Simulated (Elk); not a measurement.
# Magnetic state of MnSe from several starts, part 2 of 3

Wanted: the moments of MnSe and the energy of each order that was tried.

Elk 11.2.3 (patched build); PBE; all-electron APW+lo, Dirac cores, scalar-relativistic bands.

So far, largest spin moment in the muffin-tin sphere (μB): step 2 (start 1: ferro +) 4.26.

The database entry behind the starting cell is an old determination (1938), so it need not match the best structure at ambient conditions.

## (3) Order 2, typed as antiferro q=(0,0,1/2) +-

An opposed order shows whether the pairs that it reverses prefer unlike signs.

This order needs a doubled cell of 4 atoms. Its mesh is chosen so that both cells sample the same points.

Contents of elk.in:

```
tasks
  0

xctype
  20

rgkmax
  7.0

nempty
  12

swidth
  0.005

reducebf
  0.6

epsengy
  1e-05

maxscl
  100

lmaxi
  2

spinpol
  .true.

sppath
  './'

avec
  0.00000000000 5.49910302266 5.49910302266
  5.49910302266 0.00000000000 5.49910302266
  10.99820604532 10.99820604532 0.00000000000

atoms
  2
  'Mn.in'
  2
  0.0000000000 0.0000000000 0.0000000000   0.000000 0.000000 -0.337500
  0.0000000000 0.0000000000 0.5000000000   0.000000 0.000000 0.337500
  'Se.in'
  2
  0.2500000000 0.2500000000 0.1250000000   0.000000 0.000000 0.000000
  0.2500000000 0.2500000000 0.6250000000   0.000000 0.000000 0.000000

ngridk
  6 6 3
```

Run with:

```
> OMP_NUM_THREADS=2 elk
```

Numbers of over 12 decimals in the logs are rounded to 6 here.

Output:

```text
┌─────────────────────────┐
│ Elk code version 11.2.3 │
└─────────────────────────┘

All units are atomic (Hartree, Bohr, etc.)

┌─────────────────────────────────────────────────┐
│ Ground-state run starting from atomic densities │
└─────────────────────────────────────────────────┘

Lattice vectors :
   0.000000000       5.499103023       5.499103023
   5.499103023       0.000000000       5.499103023
   10.99820605       10.99820605       0.000000000

Species : 1 (Mn)
 parameters loaded from : Mn.in
 name : manganese
 nuclear charge    :   -25.00000000
 electronic charge :    25.00000000
 atomic mass :    100145.9370
 muffin-tin radius :    2.356181458
 number of radial points in muffin-tin :    993
 inner part over the whole radius :   0.9852001412E-02
 number on inner part of muffin-tin    :    699
 approximate nuclear radius :   0.7074591925E-04
 number of mesh points to nuclear radius :    330
 atomic positions (lattice), magnetic fields (Cartesian) :
  1 :   0.00000000  0.00000000  0.00000000    0.00000000  0.00000000 -0.33750000
  2 :   0.00000000  0.00000000  0.50000000    0.00000000  0.00000000  0.33750000

Species : 2 (Se)
 parameters loaded from : Se.in
 name : selenium
 nuclear charge    :   -34.00000000
 electronic charge :    34.00000000
 atomic mass :    143935.2749
 muffin-tin radius :    2.356181458
 number of radial points in muffin-tin :    993
 inner part over the whole radius :   0.9872156655E-02
 number on inner part of muffin-tin    :    702
 approximate nuclear radius :   0.7785908700E-04
 number of mesh points to nuclear radius :    343
 atomic positions (lattice), magnetic fields (Cartesian) :
  1 :   0.25000000  0.25000000  0.12500000    0.00000000  0.00000000  0.00000000
  2 :   0.25000000  0.25000000  0.62500000    0.00000000  0.00000000  0.00000000

Total number of atoms per unit cell :    4
Total muffin-tin volume :    219.1668181
 ratio of muffin-tin to unit cell volume :   0.3294877276

Spin treatment :
 spin-polarised
 global magnetic field (Cartesian) :    0.000000000       0.000000000       0.000000000
 collinear magnetisation in z-direction

Number of Bravais lattice symmetries :   12
Number of crystal symmetries         :   12
Crystal has no inversion symmetry
Complex Hermitian eigensolver will be used

k-point grid :      6     6     3
k-point offset :    0.000000000       0.000000000       0.000000000
k-point set is reduced with full crystal symmetry group
Total number of k-points :       28

Muffin-tin radius times maximum |G+k| :    7.000000000
 using average radius
Maximum |G+k| for APW functions       :    2.970908703
Maximum (1/2)|G+k|²                   :    4.413149262
Maximum |G| for potential and density :    12.00000000
Constant for pseudocharge density :    7
 order of it for each species :   14  14
 order of it for pair densities of each species (exact exchange by exxq0 0: 14) :   10  10
Radial integration step length :    1

G-vector grid sizes :     30    30    60
Number of G-vectors :    19477

Maximum angular momentum used for
 APW functions            :    8
 outer part of muffin-tin :    6
 inner part of muffin-tin :    2

Number of empty states         :     48
Total number of valence states :    160
Total number of core states    :     56

Third-order local-orbitals added for an l without core states : T
Total number of local-orbitals :     86

Exchange-correlation functional :     20     0     0
 Perdew-Burke-Ernzerhof, Phys. Rev. Lett. 77, 3865 (1996)
 gradient requirement :    1
 generalised gradient approximation (GGA)

Smearing type :    3
 Fermi-Dirac
Smearing width :   0.5000000000E-02
Effective electronic temperature (K) :    1578.875124

Mixing type :    3
 Broyden mixing, J. Phys. A: Math. Gen. 17, L317 (1984)

Kohn-Sham potential initialised from atomic data

┌──────────────────────────────┐
│ Self-consistent loop started │
└──────────────────────────────┘

┌─────────────────┐
│ Loop number : 1 │
└─────────────────┘

Energies :
 Fermi                       :     0.25548007216598E-01
 sum of occupied eigenvalues :     -4184.2897946951
 electron kinetic            :      7325.7180816941
 core electron kinetic       :      6668.5342995670
 Coulomb                     :     -14223.061040137
 Coulomb potential           :     -11126.282255431
 nuclear-nuclear             :     -866.40770916763
 electron-nuclear            :     -15605.953415371
 Hartree                     :      2249.3000844021
 Madelung                    :     -8659.9199124214
 xc potential                :     -383.39209196490
 xc effective B-field        :    -0.460115
 external B-field            :      0.000000
 exchange                    :     -275.56491926605
 correlation                 :     -5.558027
 electron entropic           :    -0.79204044398216E-02
 total energy                :     -7178.4738254010
 (external B-field energy excluded from total)

Density of states at Fermi energy :    88.10666954
 (states/Hartree/unit cell)

Estimated indirect band gap :   0.1878862987E-02
 from k-point 6 to k-point 27
Estimated direct band gap   :   0.1708634099E-01
 at k-point 18

Charges :
 core                        :    56.00000000
 valence                     :    62.00000000
 interstitial                :    5.821584914
 muffin-tins (core leakage)
  species : 1 (Mn)
   atom 1                    :    23.78542289     ( -0.2236152028E-06)
   atom 2                    :    23.78542289     ( -0.2236152028E-06)
  species : 2 (Se)
   atom 1                    :    32.30378465     (  0.7830084756E-04)
   atom 2                    :    32.30378465     (  0.7830084756E-04)
 total in muffin-tins        :    112.1784151
 total calculated charge     :    118.0003863
 total charge                :    118.0000000
 error                       :   0.3862968856E-03

Moments :
 interstitial                :   0.4116136943E-15
 muffin-tins
  species : 1 (Mn)
   atom 1                    :    3.485063004
   atom 2                    :   -3.485063004
  species : 2 (Se)
   atom 1                    :   0.2817718986E-01
   atom 2                    :  -0.2817718986E-01
 total in muffin-tins        :    0.000000000
 total moment                :   0.4116136943E-15

[... earlier loops left out ...]

┌──────────────────┐
│ Loop number : 17 │
└──────────────────┘

Energies :
 Fermi                       :     0.153244
 sum of occupied eigenvalues :     -4170.6499291369
 electron kinetic            :      7322.8995765373
 core electron kinetic       :      6668.1477184012
 Coulomb                     :     -14219.888145914
 Coulomb potential           :     -11128.457761367
 nuclear-nuclear             :     -866.40770916763
 electron-nuclear            :     -15597.271813936
 Hartree                     :      2243.7913771893
 Madelung                    :     -8655.6592652305
 xc potential                :     -364.42911135469
 xc effective B-field        :    -0.662630
 external B-field            :      0.000000
 exchange                    :     -275.30209269790
 correlation                 :     -5.540434
 electron entropic           :    -0.91577123135537E-03
 total energy                :     -7177.8320115652
 (external B-field energy excluded from total)

Density of states at Fermi energy :    7.283275422
 (states/Hartree/unit cell)

Estimated indirect band gap :   0.2622364296E-01
 from k-point 1 to k-point 14
Estimated direct band gap   :   0.4703307006E-01
 at k-point 1

Charges :
 core                        :    56.00000000
 valence                     :    62.00000000
 interstitial                :    6.046725767
 muffin-tins (core leakage)
  species : 1 (Mn)
   atom 1                    :    23.49947987     ( -0.2236152330E-06)
   atom 2                    :    23.49947987     ( -0.2236152330E-06)
  species : 2 (Se)
   atom 1                    :    32.47715725     (  0.7807394444E-04)
   atom 2                    :    32.47715725     (  0.7807394444E-04)
 total in muffin-tins        :    111.9532742
 total calculated charge     :    118.0004607
 total charge                :    118.0000000
 error                       :   0.4606679363E-03

Moments :
 interstitial                :  -0.1601862260E-16
 muffin-tins
  species : 1 (Mn)
   atom 1                    :    4.168205990
   atom 2                    :   -4.168205990
  species : 2 (Se)
   atom 1                    :   0.4363473096E-01
   atom 2                    :  -0.4363473096E-01
 total in muffin-tins        :    0.000000000
 total moment                :  -0.1601862260E-16

┌──────────────────────────────┐
│ Self-consistent loop stopped │
└──────────────────────────────┘

Wrote STATE.OUT
```

Run time: 2.2 min. Hardware: 2 threads of Intel Xeon Gold 6455B (Sapphire Rapids), shared host; peak memory 0.28 GiB.

Spin moment in the muffin-tin sphere by atom:

```csv
atom,spin moment in the muffin-tin sphere (μB)
Mn1,4.17
Mn2,-4.17
Se3,0.04
Se4,-0.04
```

Read from the output:

```
density of states at the Fermi level : 0.2677 states/eV/cell
moment between the spheres           : 0 μB
magnetization                        : 0 μB
final state                          : antiferromagnetic
```

It lies 175 meV a seeded atom under the first start, and its largest moment is 4.17 μB against 4.26 μB.

## (4) Order 3, typed as antiferro q=(0,1/2,1/2) +-

An opposed order shows whether the pairs that it reverses prefer unlike signs.

This order needs a doubled cell of 4 atoms. Its mesh is chosen so that both cells sample the same points.

Contents of elk.in:

```
tasks
  0

xctype
  20

rgkmax
  7.0

nempty
  12

swidth
  0.005

reducebf
  0.6

epsengy
  1e-05

maxscl
  100

lmaxi
  2

spinpol
  .true.

sppath
  './'

avec
  0.00000000000 5.49910302266 5.49910302266
  10.99820604532 0.00000000000 10.99820604532
  10.99820604532 5.49910302266 5.49910302266

atoms
  2
  'Mn.in'
  2
  0.0000000000 0.0000000000 0.0000000000   0.000000 0.000000 -0.337500
  0.0000000000 0.5000000000 0.0000000000   0.000000 0.000000 0.337500
  'Se.in'
  2
  0.2500000000 0.0000000000 0.2500000000   0.000000 0.000000 0.000000
  0.2500000000 0.5000000000 0.2500000000   0.000000 0.000000 0.000000

ngridk
  6 3 6
```

Run with:

```
> OMP_NUM_THREADS=2 elk
```

Output:

```text
┌─────────────────────────┐
│ Elk code version 11.2.3 │
└─────────────────────────┘

All units are atomic (Hartree, Bohr, etc.)

┌─────────────────────────────────────────────────┐
│ Ground-state run starting from atomic densities │
└─────────────────────────────────────────────────┘

Lattice vectors :
   0.000000000       5.499103023       5.499103023
   10.99820605       0.000000000       10.99820605
   10.99820605       5.499103023       5.499103023

Species : 1 (Mn)
 muffin-tin radius :    2.356181458
[...]
total calculated charge     :    118.0004662
 total charge                :    118.0000000
 error                       :   0.4661928405E-03

Moments :
 interstitial                :  -0.1513112904E-16
 muffin-tins
  species : 1 (Mn)
   atom 1                    :    4.129796516
   atom 2                    :   -4.129796516
  species : 2 (Se)
   atom 1                    :   0.5511454207E-20
   atom 2                    :   0.5511454207E-20
 total in muffin-tins        :   0.1102290841E-19
 total moment                :  -0.1512010613E-16

┌──────────────────────────────┐
│ Self-consistent loop stopped │
└──────────────────────────────┘

Wrote STATE.OUT

[key lines of the parts left out:]
total energy                :     -7177.8359160109
```

The job ended after 2.6 min (2 threads; peak memory 0.3 GiB).

Spin moment in the muffin-tin sphere by atom:

```csv
atom,spin moment in the muffin-tin sphere (μB)
Mn1,4.13
Mn2,-4.13
Se3,0.00
Se4,0.00
```

This step gave:

* density of states at the Fermi level: 0.05845 states/eV/cell
* moment between the spheres: 0 μB
* magnetization: 0 μB
* final state: antiferromagnetic

It lies 229 meV a seeded atom under the first start, and its largest moment is 4.13 μB against 4.26 μB.

## (5) Run 4 (no spin polarisation)

A run without seeds gives the energy of the state without moments.

Contents of elk.in:

```
tasks
  0

xctype
  20

rgkmax
  7.0

nempty
  12

swidth
  0.005

epsengy
  1e-05

maxscl
  100

lmaxi
  2

sppath
  './'

avec
  0.00000000000 5.49910302266 5.49910302266
  5.49910302266 0.00000000000 5.49910302266
  5.49910302266 5.49910302266 0.00000000000

atoms
  2
  'Mn.in'
  1
  0.0000000000 0.0000000000 0.0000000000   0.000000 0.000000 0.000000
  'Se.in'
  1
  0.2500000000 0.2500000000 0.2500000000   0.000000 0.000000 0.000000

ngridk
  6 6 6
```

Run with:

```
> OMP_NUM_THREADS=2 elk
```

Output:

```text
┌─────────────────────────┐
│ Elk code version 11.2.3 │
└─────────────────────────┘

All units are atomic (Hartree, Bohr, etc.)

┌─────────────────────────────────────────────────┐
│ Ground-state run starting from atomic densities │
└─────────────────────────────────────────────────┘

Lattice vectors :
   0.000000000       5.499103023       5.499103023
   5.499103023       0.000000000       5.499103023
   5.499103023       5.499103023       0.000000000

Species : 1 (Mn)
 muffin-tin radius :    2.356181458
[...]
Charges :
 core                        :    28.00000000
 valence                     :    31.00000000
 interstitial                :    3.048149436
 muffin-tins (core leakage)
  species : 1 (Mn)
   atom 1                    :    23.60008798     ( -0.2236153982E-06)
  species : 2 (Se)
   atom 1                    :    32.35176258     (  0.7681404423E-04)
 total in muffin-tins        :    55.95185056
 total calculated charge     :    58.99998943
 total charge                :    59.00000000
 error                       :   0.1057003631E-04

┌──────────────────────────────┐
│ Self-consistent loop stopped │
└──────────────────────────────┘

Wrote STATE.OUT

[key lines of the parts left out:]
total energy                :     -3588.8516087968
```

It took 5.9 s on 2 threads; peak memory 0.07 GiB; 10 s of CPU time.

Read from the output:

```
density of states at the Fermi level : 4.436 states/eV/cell
final state                          : non-magnetic (no spin polarisation)
```

It lies 1577 meV a seeded atom over the first start.

## (6) An attempt with other settings

An input with a fault is tried, to see how the program answers.

Contents of elk.in:

```
tasks
  0

xctype
  20

rgkmax
  7.0

nempty
  12

swidth
  0.005

reducebf
  0.6

epsengy
  1e-05

maxscl
  50

lmaxi
  2

spinpol
  .true.

sppath
  './'

avec
  0.00000000000 5.49910302266 5.49910302266
  5.49910302266 0.00000000000 5.49910302266
  5.49910302266 5.49910302266 0.00000000000

atoms
  2
  'mn_paw.in'
  1
  0.0000000000 0.0000000000 0.0000000000   0.000000 0.000000 -0.337500
  'Se.in'
  1
  0.2500000000 0.2500000000 0.2500000000   0.000000 0.000000 0.000000

ngridk
  6 6 6
```

Run with:

```
> OMP_NUM_THREADS=2 elk
```

Output:

```text
┌─────────────────────────────────┐
│ Elk code version 11.2.3 started │
└─────────────────────────────────┘

Info(readinput): the functional depends on the density's gradient
 muffin-tin radial points multiplied by    2.00000
 (not where nrmtscf is given)

Error(readspecies): error opening species file ./mn_paw.in
```

Run time: 0.01 s. Hardware: 2 threads; peak memory 0.05 GiB.

The input was rejected at the start.

The program's message: “Error(readspecies): error opening species file ./mn_paw.in”

The fault put into the input: a species file that isn't there.

The file named under atoms must lie in sppath.

## (7) Energies of the orders

These are free energies at a smearing of 0.136 eV, so its entropy term is in the differences. They are divided by the number of seeded atoms, so that cells of unlike size compare. Wavevectors q in the names are fractions of the reciprocal vectors of the first run's cell.

Orders:

```csv
start,final state,typed order kept,energy over the lowest (meV a seeded atom),largest sphere moment (μB),net moment (μB a primitive cell),DOS at the Fermi level (states/eV a primitive cell),mesh matched,CPU time (s)
ferro +,ferromagnetic,yes,228.6,4.262,4.792,0.8794,yes,56.41
"antiferro q=(0,0,1/2) +-",antiferromagnetic,yes,53.12,4.168,0,0.1338,yes,258.8
"antiferro q=(0,1/2,1/2) +-",antiferromagnetic,yes,0,4.13,0,0.02922,yes,302
no spin polarisation,non-magnetic,-,1805,0,0,4.436,yes,10.39
```

(Continued in part 3 of 3.)

[Logs and program files are shortened in this print: banners, set-up blocks, solver, clock and traceback lines can be left out without a mark of their own.]

[Logs are printed without paths, hosts, clocks, repeated set-up lines and the standing remarks that a program may print on its own settings, such as how far it seeks lower states.]

[Hosts, paths, dates, database ids (printed as entryN), source tags and the programs' standing remarks are cut or masked in the printed files.]

[Where a cell is said to come from a database of computed structures, the database is the Materials Project.]
